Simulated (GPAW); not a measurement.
**Energy mapping worked by hand: GdSe**

Can a spin model with one coupling foretell the energy of a further order of GdSe?

Program: GPAW 26.7.0. Level of theory: PBE with U = 6 eV on Gd f; plane waves with GPAW's PAW setups, scalar-relativistic. Results are calculated unless marked as measured.

## (1) The starting structure

The structure is cubic, space group Fm-3m (No. 225). Conventional cell: a = 5.771 Å, b = 5.771 Å, c = 5.771 Å, α = 90.00°, β = 90.00°, γ = 90.00°. Nearest to Gd lie 6 Se at 2.89 Å. Nearest to Se lie 6 Gd at 2.89 Å. Farther neighbours and most contacts between anions are not listed.

## (2) The parallel order

All energies count from this run. A Hubbard U of customary size acts on the open shell; it was not fitted to this crystal.

The input, order1.py:

```python
import json
import numpy as np
from ase import Atoms
from ase.parallel import paropen, parprint
from gpaw import GPAW

atoms = Atoms(['Gd', 'Se'],
    cell=[[0.0, 2.8855, 2.8855],
         [2.8855, 0.0, 2.8855],
         [2.8855, 2.8855, 0.0]],
    scaled_positions=[[0.0, 0.0, 0.0],
         [0.5, 0.5, 0.5]],
    pbc=True,
    magmoms=[7.0, 0.0])
atoms.calc = GPAW(mode={'name': 'pw', 'ecut': 700},
    xc='PBE',
    kpts={'size': (6, 6, 6), 'gamma': True},
    occupations={'name': 'fermi-dirac', 'width': 0.02},
    convergence={'density': 1e-05, 'energy': 1e-05},
    maxiter=200,
    setups={'Gd': ':f,6.0'},
    symmetry={'tolerance': 1e-4},
    txt='order1.txt')
e = atoms.get_potential_energy(force_consistent=True)
res = {'free_energy': e, 'energy_sigma0': atoms.get_potential_energy(), 'fermi_energy': atoms.calc.get_fermi_level()}
res['moments'] = atoms.get_magnetic_moments().tolist()
res['total'] = atoms.get_magnetic_moment()
parprint('site moments (muB):', np.round(res['moments'], 3))
parprint(f"total moment: {res['total']:.3f} muB")
parprint(f'free energy: {e:.6f} eV')
atoms.calc.write('order1.gpw')
n = atoms.calc.get_pseudo_density()
up, down = (atoms.calc.get_pseudo_density(spin=i) for i in (0, 1))
np.savez('grids.npz', density=n, spin=up - down)
with paropen('results.json', 'w') as f:
    json.dump(res, f)
```

On the command line:

```sh
> OMP_NUM_THREADS=1 python3 order1.py > order1.log
```

Numbers of over 12 decimals in the logs are rounded to 6 here.

Output:

```text
site moments (muB): [ 6.958 -0.033]
total moment: 7.083 muB
free energy: -20.680716 eV

--- order1.txt ---
Input parameters:
  mode=PW(ecut=700),
  convergence={'density': 1e-05, 'energy': 1e-05},
  kpts=MonkhorstPack(size=(6, 6, 6), gamma=True),
  maxiter=200,
  occupations=Occupations(name='fermi-dirac', width=0.02),
  setups={'Gd': ':f,6.0'},
  symmetry=Symmetry(tolerance=0.0001),
  xc=XC(name='PBE')

[...]
|          8 |         2.062 |     1.000 |        10.886 |     0.005 |
[...]
|         18 |        11.114 |     0.000 |        13.662 |     0.000 |
|         19 |        11.114 |     0.000 |        13.662 |     0.000 |
|         20 |        11.332 |     0.000 |        13.662 |     0.000 |
|        ... |               |           |               |           |
|         22 |        23.400 |     0.000 |        24.183 |     0.000 |

No gap
No difference between direct/indirect transitions


[key lines of the parts left out:]
Free energy:     -20.680716
Converged in 12 steps
dipole moment: (-32.221998, -32.221998, -32.221998)  # |e|*Ang
Fermi level: 10.781
```

The job ended after 27 s (1 MPI rank of Arm Neoverse V2, shared host; peak memory 0.21 GiB).

Spin moment in the augmentation sphere by atom:

| atom | spin moment in the augmentation sphere (μB) |
| --- | --- |
| Gd1 | 6.96 |
| Se2 | -0.03 |

Numbers from this step:

- magnetization: 7.083 μB
- final state: ferromagnetic

After 12 cycles the largest moment stands at 6.96 μB.

## (3) The orders used for the fit

The other orders were run with the same settings, on meshes that hold the same points. Free energies (smearing 0.02 eV, its entropy term included) are divided by the number of Gd atoms; q is in fractions of the reciprocal vectors of the first run's cell.

| order | atoms | mesh | free energy (eV) | eV per Gd | largest moment (μB) |
| --- | --- | --- | --- | --- | --- |
| F + | 2 | 6×6×6 | -20.6807 | -20.6807 | 6.96 |
| AF q=(0,0,1/2) +- | 4 | 6×6×3 | -41.4254 | -20.7127 | 7.01 |

## (4) Counting neighbours

With E = −Σ J e_i·e_j over ordered pairs of unit vectors, turning a neighbour from parallel to opposed costs 2J a Gd atom. So an order lies 2 Σ n J over the parallel one, n being the opposed neighbours in each shell.

| shell | distance (Å) | neighbours | opposed in AF q=(0,0,1/2) +- | opposed in AF q=(0,1/2,1/2) +- |
| --- | --- | --- | --- | --- |
| J1 | 4.08 | 12 | 6 | 8 |
| J2 | 5.77 | 6 | 6 | 0 |

Only J1 is kept.

## (5) Solving

```
2 × 6 × J1 = -31.99 meV    (AF q=(0,0,1/2) +-)
J1 = -2.67 meV
```

## (6) The test

The couplings now give the orders that were left out:

```
2 × 8 × (-2.67) = -42.72 meV    (AF q=(0,1/2,1/2) +-)
```

The runs themselves:

| order | atoms | mesh | free energy (eV) | eV per Gd | largest moment (μB) | over the parallel order (meV) | foretold (meV) |
| --- | --- | --- | --- | --- | --- | --- | --- |
| AF q=(0,1/2,1/2) +- | 4 | 6×3×6 | -41.3833 | -20.6916 | 6.98 | -10.93 | -42.72 |

## (7) One more shell

The miss asks for the next shell, which takes one more order into the fit and leaves none for a test.

```
2 × 6 × J1 + 2 × 6 × J2 = -31.99 meV    (AF q=(0,0,1/2) +-)
2 × 8 × J1 = -10.93 meV    (AF q=(0,1/2,1/2) +-)
J1 = -0.68 meV
J2 = -1.98 meV
```

## (8) Summary of results

```json
{"J1 (Gd–Gd at 4.08 Å)": "-2.67 meV", "largest miss on the orders left out": "32 meV", "J1 with 2 shells": "-0.68 meV", "J2 with 2 shells": "-1.98 meV"}
```

What this shows: The model misses the order left out by 32 meV, 99 % of the span of the orders, so it fails: these couplings alone don't describe the crystal. With the next shell added the couplings are J1 = -0.68 and J2 = -1.98 meV, untested. The first dropped shell that the test feels is J2 at 5.77 Å. The site moments spread by 0.79 % over the orders. In a metal couplings reach far, and the mesh was not tested. The couplings are effective ones: further shells with opposed neighbours are folded into them or show in the miss. No mean-field temperature is given: it needs a model that holds, an unfrustrated order and couplings in all three dimensions. The f shell is half filled, so the spin-only picture is fair.

[Logs and program files are shortened in this print: banners, set-up blocks, solver, clock and traceback lines can be left out without a mark of their own.]

[Logs are printed without paths, hosts, clocks, repeated set-up lines and the standing remarks that a program may print on its own settings, such as how far it seeks lower states.]

[Hosts, paths, dates, database ids (printed as entryN), source tags and the programs' standing remarks are cut or masked in the printed files.]

[Where a cell is said to come from a database of computed structures, the database is the Materials Project.]
